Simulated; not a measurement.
# The vacancy V_Cl in AcClO (P4/nmm) at charge −1, part 2 of 2

Wanted: the geometry of V_Cl at charge −1 in AcClO (P4/nmm), and the states that it brings. We take a cell of 48 host atoms with 1 Cl taken out.

Plane-wave PAW DFT, PBEsol and HSE06; relaxation and single points of a defect supercell at fixed charge in a uniform background.

So far: The starting structure; Relaxation, PBEsol.

### 3. Levels and charges at this geometry

Level of this step: plane-wave PAW DFT, PBEsol; single point of a supercell at fixed charge in a uniform background; PAW set dft+soft_1.

This run also reports how far each state near the gap is spread.

Contents of qm1.semi/input.yaml:

```yaml
crystal:
  checkpoint: "../qm1.relax.run"
  host: checkpoint
total_charge: -1
basis:
  ecutwfc: 420
  xc_grid: 2
hamiltonian:
  xc: pbesol
  pseudopotentials:
    kind: paw
    paw: { Cl: "soft_1/Cl.paw", O: "soft_1/O.paw" }
    xc_functional: pbe
kpoints:
  mp_grid: { grid: [1, 1, 1], shift: [0.25, 0.25, 0.25] }
scf:
  occupations: { method: fixed }
  max_iter: 80
output:
  forces: true
  charged_corrections:
    epsilon: [4.22, 4.22, 4.09]
    static_epsilon: [15.22, 15.22, 10.58]
    defect_position: [0.25, 0.5, 0.315731]
  eigenvalues: true
  eigenstates: { localisation: true }
  populations: true
checkpoint:
  read: "../qm1.relax.run"
  write: "../qm1.semi.run"
  compress: false
  write_wavefunctions: false
  write_every: 100000
```

Launch:

```bash
$ dft run input.yaml --threads 4 --pin off --max-ram 17899MiB --backend cpu --events-out ev --progress --plain --runs-dir out
```

Numbers of over 12 decimals in the logs are rounded to 6 here.

The log of the run:

```text
[...]
crystal.checkpoint: the structure is that of <dir>, a `relax` run, at its step 7: its result, under pbesol at a charge of -1 e; 47 atoms read, 0 with a starting moment; crystal.structure_sha256 for this input is
Ac: projections on atomic orbitals take those of the free atom [Xe 4f14] 5d10 5f0 6s2 6p6 6d1 7s2, of charge +0.00 (hamiltonian.pseudopotentials.projection_atoms); [...]
[...]
Crystal: 47 atoms, lattice volume = 997.409 Å³
Basis set: ecut = 420 eV, 19475 PW (Γ), exchange–correlation on 128×128×216 points (8 copies of the dense FFT grid, shifted against one another)
Bands: 323, of which v1, the nominal top of the filled ones, is band 269 counted from 1 (268 counted from 0)
Symmetry: 1 space group operations
[...]
k-points: 1
[...]
Stability of the state it starts from, as read at its close in the unpolarized treatment: not read negative (Ritz values of 1 − χ₀K, real part plus size of imaginary part, from 1.1 to 1.8, by its mixing steps under no symmetry)
[...]
SCF iter   1: F=—  HF=-278714.365288 eV  |F-HF|=—  |Δ(HF+E_count)|=         —  Δρ=1.30e-6  dr2=1.65e-8  ethr=9.69e-12  ⟨swp⟩=3.0  Hψ=804  notcnv=0
[...]
SCF iter   2: F=-278714.365288 eV  HF=-278714.365288 eV  |F-HF|=1.28e-9  |Δ(HF+E_count)|=   1.98e-9  Δρ=7.32e-7  dr2=5.97e-9  ethr=3.07e-12  ⟨swp⟩=3.0  Hψ=700  notcnv=0
SCF 1 converged in 2 iterations: F = -278714.365288 eV  dr2 = 5.97e-9
[...]
SCF converged after 2 iterations
Free energy (F): -278714.365288 eV
[...]
Internal energy: -278714.365288 eV  (E = F + TS)
E sigma→0 (E₀):  -278714.365288 eV
Fermi energy:    13.233529 eV
[...]
--- Forces (eV/Å), atoms counted from 1 ---
  atom   1  Ac    -0.00686343    -0.00742231     0.00843519
  atom   2  Ac     0.00014962    -0.00089526    -0.00080967
  [... 9 atoms left out ...]
  atom  12  O      0.00268959     0.00142792    -0.00060505
  atom  13  Ac     0.00504741    -0.00278309    -0.00166332
  atom  14  Ac    -0.00013499     0.00007257    -0.00351724
  [... 7 atoms left out ...]
  atom  22  O      0.00121648     0.00387470    -0.00108553
  atom  23  O     -0.00298271    -0.00155543    -0.00117884
  atom  24  Ac    -0.00320641     0.00429546    -0.00180474
  [... 11 atoms left out ...]
  atom  36  Ac     0.00768013     0.00903888     0.00753652
  [... 2 atoms left out ...]
  atom  39  Cl    -0.00125130    -0.00034128    -0.00300521
  [... 6 atoms left out ...]
  atom  46  O     -0.00144133    -0.00220766    -0.00052098
  [... 1 atom left out ...]
  max |Σ_I F_I| component: 2.40e-5 eV/Å
[...]
F Makov-Payne    = n/a  (the rows are of the electrons' constant alone; dft place-levels tells what screens the charge)
[...]
--- Band table (eV) ---
[...]
--- Löwdin populations: 47 sites ---
  site symbol       q [e]
     0     Ac     20.5496
     1     Ac     20.5057
  [... 9 atoms left out ...]
    11      O      6.3793
    12     Ac     20.5449
    13     Ac     20.5412
  [... 7 atoms left out ...]
    21      O      6.3793
    22      O      6.3793
    23     Ac     20.5451
  [... 11 atoms left out ...]
    35     Ac     20.5497
  [... 2 atoms left out ...]
    38     Cl      7.0847
  [... 6 atoms left out ...]
    45      O      6.3793
  [... 1 atom left out ...]
  spilling = 0.001329 (of n_electrons = 538.000000)
```

It took 23 s on 4 threads of Arm Neoverse V1, shared host; peak memory 2.5 GiB.

States next to the filling edge at the first k-point, on the run's own zero (eigenstates.tsv). The participation number counts the atoms that a state is spread over, of 47; bands count from 0.

```
spin  band  energy (eV)  occupation  participation  largest share on  share
both   263        9.010        2.00           20.4                O6   0.09
both   264        9.019        2.00           10.3               O35   0.15
both   265        9.029        2.00           19.0               O17   0.09
both   266        9.132        2.00           12.9               O34   0.11
both   267        9.186        2.00           10.3               O11   0.12
both   268       13.233        2.00           13.7              Ac14   0.13
both   269       13.934        0.00           36.9              Ac14   0.04
both   270       14.335        0.00           39.6               Ac1   0.04
both   271       14.604        0.00           21.8               Ac1   0.08
both   272       14.754        0.00           27.1              Ac14   0.09
both   273       14.805        0.00           37.0              Cl20   0.07
```

Under PBEsol at one point at (¼, ¼, ¼), the highest filled state is spread over 14 of 47 atoms, and the lowest empty one, 0.70 eV above it, is spread over 37 of 47 atoms.

Löwdin populations of the atoms near the centre, and their excess over far atoms of the same element, which can also hold differences between inequivalent host sites (the log counts sites from 0):

```
atom  distance from the centre (Å)  electrons  excess
Ac14                          3.08     20.541   0.041
Ac24                          3.19     20.545   0.045
Ac13                          3.20     20.545   0.045
Ac36                          3.20     20.550   0.049
 Ac1                          3.21     20.550   0.049
 O46                          3.36      6.379  -0.020
 O23                          3.36      6.379  -0.020
 O12                          3.36      6.379  -0.020
```

### 4. Levels and charges at this geometry, HSE06

Exact exchange opens the gap and lessens the self-interaction that spreads bound carriers; this run is a single point, since a relaxation would cost many times more. This run also reports how far each state near the gap is spread.

qm1.hyb/input.yaml, as its differences from qm1.semi/input.yaml of step 3:

```diff
@@ -8,3 +8,3 @@
 hamiltonian:
-  xc: pbesol
+  xc: hse06
   pseudopotentials:
@@ -12,3 +12,2 @@
     paw: { Cl: "soft_1/Cl.paw", O: "soft_1/O.paw" }
-    xc_functional: pbe
 kpoints:
@@ -29,3 +28,3 @@
   read: "../qm1.relax.run"
-  write: "../qm1.semi.run"
+  write: "../qm1.hyb.run"
   compress: false
```

The log of the run:

```text
[...]
Warning: kpoints.mp_grid.shift: disabling space-group detection — at a shift other than 0 and half a step a hybrid functional's run that is held to the crystal's symmetry can end above its lowest state, and by default nothing tells of it, so the full k-mesh [...]
[...]
Warning: checkpoint.read: hamiltonian.xc differs: saved pbesol, current hse06; the SCF iterates under this deck's functional from the saved state
[...]
exact exchange: scf.exx.singularity resolves to wigner_seitz, which cuts the screened interaction at the faces of the exchange supercell's Wigner-Seitz cell, so that each pair interacts once, at the shortest of its separations (the periodic images that this [...]
[...]
davidson cushion auto → on  (no smearing: the cushion is to keep the highest requested band from converging to the state above it; pin scf.eigensolver.cushion to override)
Crystal: 47 atoms, lattice volume = 997.409 Å³
[...]
atom  14  Ac    -0.00009336     0.00012214     0.10341995
  [... 7 atoms left out ...]
  atom  22  O     -0.00159432     0.00086997     0.03162583
  atom  23  O      0.00095638     0.00350501     0.03005523
  atom  24  Ac    -0.06245719     0.06340801    -0.00129535
  [... 11 atoms left out ...]
  atom  36  Ac    -0.05878241    -0.05728535    -0.00387552
  [... 2 atoms left out ...]
  atom  39  Cl     0.01284296     0.01391200     0.02189889
  [... 6 atoms left out ...]
  atom  46  O      0.00360077     0.00177145     0.03074211
  [... 1 atom left out ...]
  max |Σ_I F_I| component: 1.31e-4 eV/Å
[...]
--- Band table (eV) ---
[...]
--- Löwdin populations: 47 sites ---
  site symbol       q [e]
     0     Ac     20.4080
     1     Ac     20.3456
  [... 9 atoms left out ...]
    11      O      6.4699
    12     Ac     20.4023
    13     Ac     20.4008
  [... 7 atoms left out ...]
    21      O      6.4699
    22      O      6.4699
    23     Ac     20.4025
  [... 11 atoms left out ...]
    35     Ac     20.4082
  [... 2 atoms left out ...]
    38     Cl      7.1458
  [... 6 atoms left out ...]
    45      O      6.4699
  [... 1 atom left out ...]
  spilling = 0.001502 (of n_electrons = 538.000000)
[key lines of the parts left out:]
Free energy (F): -281955.528793 eV
Fermi energy:    13.206467 eV
```

The job ended after 18 min (4 threads; peak memory 7.5 GiB; 68 min of CPU time).

Under HSE06 at one point at (¼, ¼, ¼) the largest force component on this structure is 0.10 eV/Å, so it isn't at rest in these settings.

Under HSE06 at one point at (¼, ¼, ¼), the highest filled state is spread over 13 of 47 atoms, and the lowest empty one, 1.41 eV above it, is spread over 38 of 47 atoms.

### 5. What came out

```
charge                                                                     : −1
total moment                                                               : none, the run has no spin polarisation
energy gained in the first finished relaxation of this state as set up     : 0.79 eV, from the randomly displaced start
largest displacement from the ideal sites (PBEsol)                         : 0.10 Å
atoms nearest to the centre (PBEsol)                                       : Ac 3.08, Ac 3.19, Ac 3.20, Ac 3.20, Ac 3.21, O 3.36, O 3.36, O 3.36, O 3.36 Å
highest filled state at the first k-point (PBEsol, one point at (¼, ¼, ¼)) : spread over 14 of 47 atoms
lowest empty state at the first k-point (PBEsol, one point at (¼, ¼, ¼))   : 0.70 eV above it, spread over 37 of 47 atoms
highest filled state at the first k-point (HSE06, one point at (¼, ¼, ¼))  : spread over 13 of 47 atoms
lowest empty state at the first k-point (HSE06, one point at (¼, ¼, ¼))    : 1.41 eV above it, spread over 38 of 47 atoms
```

**Reading.** At charge −1 the cell relaxes by 0.79 eV from its start (a figure that depends in part on that start) in its first finished relaxation; after the last one (PBEsol) atoms stand up to 0.10 Å from the ideal sites; at the first k-point (PBEsol, one point at (¼, ¼, ¼)) the highest filled state is spread over 14 of 47 atoms and the lowest empty one lies 0.70 eV above it. The energy fell by 0.789 eV from the randomly displaced start; against the sites as typed, Ac14 ends farthest off, by 0.10 Å, once the mean shift is taken out. Under PBEsol at one point at (¼, ¼, ¼), the place-levels run that reads this state adds a band-filling term of -0.03 eV, which it does where it finds carriers beyond a band edge of the host. Keep in mind (PBEsol results): one k-point off the zone centre stands for the whole zone; the images are only 8.4 Å apart; PBEsol makes the gap too small and tends to spread out bound carriers; spin–orbit coupling, which can matter with heavy atoms, is left out.

[Logs are printed without paths, hosts, clocks, repeated set-up lines and the standing remarks that a program may print on its own settings, such as how far it seeks lower states.]

[Hosts, paths, dates, database ids (printed as entryN), source tags and the programs' standing remarks are cut or masked in the printed files.]

[A defect's name tells the site on which it was built; relaxed atoms can leave that site.]

[For some hosts the program warned that the k-mesh of the response run may be too coarse for force constants and the static dielectric constant; such warnings are not shown here.]
